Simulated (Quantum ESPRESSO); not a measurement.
# AgBr (Fm-3m): interpolated phonons against the q mesh, part 2 of 2

Aim: what coarser q meshes make of the phonon bands of AgBr (Fm-3m).

Quantum ESPRESSO 7.5; DFT LDA, scalar-relativistic, plane waves, JTH PAW pseudopotentials.

So far. Step 9 (Modes with the sum rule): The rule moves no optical mode by more than 0.1 cm⁻¹. Step 10 (The LO-TO splitting (1 0 0)): The field moves one mode, from 98 to 133 cm⁻¹; the others stay. The relaxed cell has a = 5.584 Å (conventional setting).

The database entry behind the starting cell differs from later determinations by our own check (about 0.6 % short of the room-temperature cell), so it need not match the best structure at ambient conditions.

### Step 18. Interpolated phonon bands, q mesh 2×2×2

matdyn.in reads:

```
 &input
    asr='simple',
    flfrc='x.fc',
    flfrq='x.freq',
    flvec='x.modes',
    q_in_band_form=.true.,
    q_in_cryst_coord=.true.,
 /
8
  0.0000000   0.0000000   0.0000000  12  ! GAMMA
  0.0000000   0.5000000   0.5000000  12  ! X
  0.0000000   0.6250000   0.3750000   1  ! U
 -0.3750000   0.3750000  -0.0000000  12  ! K
  0.0000000   0.0000000   0.0000000  12  ! GAMMA
  0.0000000   0.5000000  -0.0000000  12  ! L
 -0.2500000   0.5000000   0.2500000  12  ! W
  0.0000000   0.5000000   0.5000000   1  ! X
```

The run is started by

```sh
$ matdyn.x -in matdyn.in > matdyn.out
```

It took 0.63 s on 1 thread of Intel Xeon 6975P-C (Granite Rapids), shared host.

Matdyn.x, sum rule simple. The phonon branches at the labelled points (cm⁻¹):

```csv
point,branch 1,branch 2,branch 3,branch 4,branch 5,branch 6
Γ,0,0,0,98,98,133
halfway,21,21,87,108,108,113
X,31,31,50,123,123,148
halfway,32,44,49,119,124,145
U,35,46,67,107,126,138
jump to K,35,46,67,107,126,138
halfway,22,49,71,85,110,129
Γ,0,0,0,98,98,133
halfway,31,31,74,86,86,138
L,44,44,73,73,105,143
halfway,42,46,83,88,113,138
W,42,42,76,100,133,133
halfway,34,48,53,115,125,143
X,31,31,50,123,123,148
```

### Step 19. Density of states, q mesh 2×2×2

matdyn.in reads:

```
 &input
    asr='simple',
    flfrc='x.fc',
    dos=.true.,
    fldos='x.dos',
    nk1=14,
    nk2=14,
    nk3=14,
    deltaE=1.0,
 /
```

The run is started by

```sh
$ matdyn.x -in matdyn.in > matdyn.out
```

Run time: 1.5 s. Hardware: 1 thread.

Read from the output:

```
zero-point energy per atom   : 15.27 meV
heat capacity at 300 K       : 24.56 J/(mol atoms K)
vibrational entropy at 300 K : 51.65 J/(mol atoms K)
```

The phonon density of states has structure finer than the step of the table below, so its rows give means over 5 cm⁻¹, whole bins alone (the curve runs from 0 to 148 cm⁻¹). Peaks (cm⁻¹: height): total 40.0: 0.0908, 47.0: 0.0900, 75.0: 0.0736, 104.0: 0.0612, 124.0: 0.0527, 136.0: 0.0946; Ag 40.0: 0.0485, 47.0: 0.0429, 75.0: 0.0587, 93.0: 0.0398, 104.0: 0.0356, 136.0: 0.0152; Br 40.0: 0.0423, 47.0: 0.0471, 124.0: 0.0377, 136.0: 0.0795.

Tetrahedra. Table of phonon density of states by wavenumber; means over each step; values in 1/cm⁻¹/cell:

```
wavenumber (cm⁻¹)    total       Ag       Br
                5   6.2e-4   3.5e-4   2.7e-4
               10  0.00402  0.00223  0.00179
               15  0.00917  0.00499  0.00418
               20   0.0159  0.00857  0.00734
               25   0.0260   0.0141   0.0119
               30   0.0500   0.0287   0.0213
               35   0.0721   0.0414   0.0307
               40   0.0680   0.0355   0.0324
               45   0.0652   0.0338   0.0314
               50   0.0746   0.0340   0.0406
               55   0.0311   0.0155   0.0155
               60   0.0141   0.0108  0.00329
               65   0.0218   0.0173  0.00451
               70   0.0513   0.0427  0.00855
               75   0.0626   0.0510   0.0116
               80   0.0395   0.0316  0.00794
               85   0.0257   0.0176  0.00812
               90   0.0396   0.0258   0.0138
               95   0.0568   0.0339   0.0229
              100   0.0569   0.0284   0.0285
              105   0.0549   0.0293   0.0256
              110   0.0442   0.0202   0.0240
              115   0.0393   0.0158   0.0235
              120   0.0397   0.0136   0.0261
              125   0.0441   0.0120   0.0320
              130   0.0516  0.00973   0.0419
              135   0.0841   0.0141   0.0700
              140   0.0537  0.00677   0.0469
              145  0.00638  0.00117  0.00520
```

### Step 20. The two compared: q mesh 4x4x4 and q mesh 2x2x2

Worked out from the results:

| Quantity | Value |
| --- | --- |
| root-mean-square difference on the path | 3.2 cm⁻¹ |
| largest difference on the path | 12.1 cm⁻¹ |

The two runs side by side. Further quantities:

```
                 quantity  q mesh 4x4x4  q mesh 2x2x2
CPU time (s, shared host)          5400           770
```

### Step 21. Linear response on the mesh, q mesh 3×3×3

Linear response treats each wavevector in the unit cell, with no supercell; the 3×3×3 mesh fixes the range of the force constants to be had.

It starts from a fresh copy of the ground state of step 4.

ph.in reads:

```
phonons
 &inputph
    prefix='x',
    outdir='./tmp',
    fildyn='x.dyn',
    tr2_ph=1.0d-18,
    epsil=.true.,
    ldisp=.true.,
    nq1=3,
    nq2=3,
    nq3=3,
 /
```

The run is started by

```sh
$ OMP_NUM_THREADS=1 mpirun -n 4 ph.x -nk 4 -in ph.in > ph.out
```

The job ended after 9.7 min (4 MPI ranks; 39 min of CPU time).

Read from the output:

| Quantity | Value |
| --- | --- |
| lowest mode on the q mesh (acoustic ones at the zone centre apart) | 27.85 cm⁻¹ |

Frequencies (cm⁻¹) at each irreducible wavevector; negative means imaginary. Frequencies by wavevector:

```
   q (fractions)  star  mode 1  mode 2  mode 3  mode 4  mode 5  mode 6
           0 0 0     1    1.11    1.11    1.11   97.59   97.59   97.59
      0 0 0.3333     8   43.41   43.41   81.07   81.07   90.53   141.2
 0 0.3333 0.3333     6   27.85   27.85   78.87   117.3   117.3   129.7
0 0.3333 -0.3333    12      43   49.21   82.32   93.93     131   136.6
```

### Step 22. Fourier transform to real space, q mesh 3×3×3

q2r.in reads:

```
 &input
    fildyn='x.dyn',
    zasr='simple',
    flfrc='x.fc',
 /
```

The run is started by

```sh
$ q2r.x < q2r.in > q2r.out
```

Wall time 0.66 s (1 thread).

### Step 23. Dispersion, q mesh 3×3×3

matdyn.in reads:

```
 &input
    asr='simple',
    flfrc='x.fc',
    flfrq='x.freq',
    flvec='x.modes',
    q_in_band_form=.true.,
    q_in_cryst_coord=.true.,
 /
8
  0.0000000   0.0000000   0.0000000  12  ! GAMMA
  0.0000000   0.5000000   0.5000000  12  ! X
  0.0000000   0.6250000   0.3750000   1  ! U
 -0.3750000   0.3750000  -0.0000000  12  ! K
  0.0000000   0.0000000   0.0000000  12  ! GAMMA
  0.0000000   0.5000000  -0.0000000  12  ! L
 -0.2500000   0.5000000   0.2500000  12  ! W
  0.0000000   0.5000000   0.5000000   1  ! X
```

The run is started by

```sh
$ matdyn.x -in matdyn.in > matdyn.out
```

Elapsed: 0.65 s, on 1 thread.

Matdyn.x, sum rule simple. The phonon branches at the labelled points (cm⁻¹):

| point | branch 1 | branch 2 | branch 3 | branch 4 | branch 5 | branch 6 |
| --- | --- | --- | --- | --- | --- | --- |
| Γ | 0 | 0 | 0 | 98 | 98 | 133 |
| halfway | 20 | 20 | 90 | 110 | 110 | 113 |
| X | 36 | 36 | 51 | 125 | 125 | 152 |
| halfway | 39 | 48 | 50 | 120 | 127 | 150 |
| U | 45 | 47 | 69 | 106 | 130 | 143 |
| jump to K | 45 | 47 | 69 | 106 | 130 | 143 |
| halfway | 24 | 48 | 74 | 87 | 112 | 129 |
| Γ | 0 | 0 | 0 | 98 | 98 | 133 |
| halfway | 35 | 35 | 73 | 87 | 87 | 138 |
| L | 52 | 52 | 74 | 74 | 105 | 144 |
| halfway | 47 | 54 | 85 | 85 | 115 | 142 |
| W | 44 | 44 | 83 | 99 | 137 | 137 |
| halfway | 39 | 49 | 58 | 116 | 128 | 148 |
| X | 36 | 36 | 51 | 125 | 125 | 152 |

### Step 24. Density of states, q mesh 3×3×3

matdyn.in reads:

```
 &input
    asr='simple',
    flfrc='x.fc',
    dos=.true.,
    fldos='x.dos',
    nk1=14,
    nk2=14,
    nk3=14,
    deltaE=1.0,
 /
```

The run is started by

```sh
$ matdyn.x -in matdyn.in > matdyn.out
```

Elapsed: 1.6 s, on 1 thread.

This step gave:

| Item | Value |
| --- | --- |
| zero-point energy per atom | 15.72 meV |
| heat capacity at 300 K | 24.54 J/(mol atoms K) |
| vibrational entropy at 300 K | 50.58 J/(mol atoms K) |

The phonon density of states has structure finer than the step of the table below, so its rows give means over 5 cm⁻¹, whole bins alone (the curve runs from 0 to 153 cm⁻¹). Peaks (cm⁻¹: height): total 44.0: 0.0878, 53.0: 0.0904, 74.0: 0.0880, 95.0: 0.0629, 130.0: 0.0575, 142.0: 0.0950; Ag 44.0: 0.0551, 50.0: 0.0411, 74.0: 0.0752, 95.0: 0.0397; Br 53.0: 0.0513, 142.0: 0.0850.

Tetrahedra. Table of phonon density of states by wavenumber; means over each step; values in 1/cm⁻¹/cell:

```csv
wavenumber (cm⁻¹),total,Ag,Br
5,4.2e-4,2.4e-4,1.8e-4
10,0.00309,0.00178,0.00131
15,0.00719,0.00419,0.00301
20,0.0128,0.00755,0.00526
25,0.0192,0.0115,0.00769
30,0.0284,0.0174,0.0110
35,0.0443,0.0279,0.0164
40,0.0656,0.0418,0.0238
45,0.0750,0.0444,0.0306
50,0.0733,0.0389,0.0344
55,0.0722,0.0329,0.0393
60,0.0222,0.0132,0.00897
65,0.0171,0.0131,0.00400
70,0.0371,0.0301,0.00695
75,0.0715,0.0582,0.0133
80,0.0481,0.0378,0.0103
85,0.0320,0.0230,0.00893
90,0.0414,0.0258,0.0156
95,0.0585,0.0355,0.0230
100,0.0521,0.0259,0.0262
105,0.0495,0.0253,0.0241
110,0.0410,0.0175,0.0235
115,0.0355,0.0130,0.0225
120,0.0350,0.0110,0.0239
125,0.0426,0.0112,0.0314
130,0.0536,0.0115,0.0421
135,0.0480,0.00743,0.0405
140,0.0802,0.00965,0.0706
145,0.0332,0.00362,0.0296
150,0.00449,7.5e-4,0.00375
```

### Step 25. Side by side: q mesh 4x4x4 and q mesh 3x3x3

Numbers from this step:

```
root-mean-square difference on the path : 2.4 cm⁻¹
largest difference on the path          : 7 cm⁻¹
```

The two runs side by side. Further quantities:

```csv
quantity,q mesh 4x4x4,q mesh 3x3x3
"CPU time (s, shared host)",5400,2300
```

### Step 26. What came out

| Item | Value |
| --- | --- |
| space group after relaxation | Fm-3m |
| volume per atom | 21.8 Å³ |
| gap on the k-mesh | 0.375 eV |
| highest optical zone-centre mode (no LO-TO term) | 97.6 cm⁻¹ |
| highest mode moved by the LO-TO term (probably not converged in the k mesh) | 132.9 cm⁻¹ |
| mean high-frequency dielectric constant (probably not converged in the k mesh) | 6.88 |
| largest Born charge in size (third of the trace) (probably not converged in the k mesh) | 1.51 e |
| mean static dielectric constant (probably not converged in the k mesh) | 12.7 |
| q mesh | 4×4×4 |
| lowest mode on the q mesh (acoustic ones at the zone centre apart) | 23.7 cm⁻¹ |
| zero-point energy per atom | 15.8 meV |
| heat capacity at 300 K | 24.5 J/(mol atoms K) |
| vibrational entropy at 300 K | 50.4 J/(mol atoms K) |
| imaginary modes on the q mesh | none |

What this shows: On the path the q mesh 1x1x1 and the q mesh 4x4x4 part by 26.6 cm⁻¹ in the root mean square and 62 cm⁻¹ at most; the first costs 4 % of the second's CPU time. On the path the q mesh 2x2x2 and the q mesh 4x4x4 part by 3.2 cm⁻¹ in the root mean square and 12 cm⁻¹ at most; the first costs 14 % of the second's CPU time. On the path the q mesh 3x3x3 and the q mesh 4x4x4 part by 2.4 cm⁻¹ in the root mean square and 7 cm⁻¹ at most; the first costs 43 % of the second's CPU time. The two densest meshes agree within a few cm⁻¹, so the bands are converged to that level. Each mesh is exact only on its own points: even meshes hold the zone-boundary points at one half, odd ones interpolate them. AgBr (Fm-3m) is dynamically stable on the 4×4×4 mesh; its spectrum reaches 148 cm⁻¹. At the LDA level the optical modes of AgBr (Fm-3m) at the zone centre (no LO-TO term) lie at 98 cm⁻¹. Along the directions run, the highest mode that the macroscopic field moves lies at 133 cm⁻¹. Lattice motion raises the mean dielectric constant from 6.877 to 12.75. ε∞, the Born charges and what follows from them are probably not converged in the k mesh. The Lyddane-Sachs-Teller relation holds: (ωLO/ωTO)² is 1.85 and ε₀/ε∞ is 1.85. These are harmonic frequencies at zero temperature: anharmonic shifts and linewidths and thermal expansion are left out.

[Host names and launcher messages were left out of these logs when they were recorded.]

[Logs are printed without paths, hosts, clocks, repeated set-up lines and the standing remarks that a program may print on its own settings, such as how far it seeks lower states.]

[Hosts, paths, dates, database ids (printed as entryN), source tags and the programs' standing remarks are cut or masked in the printed files.]
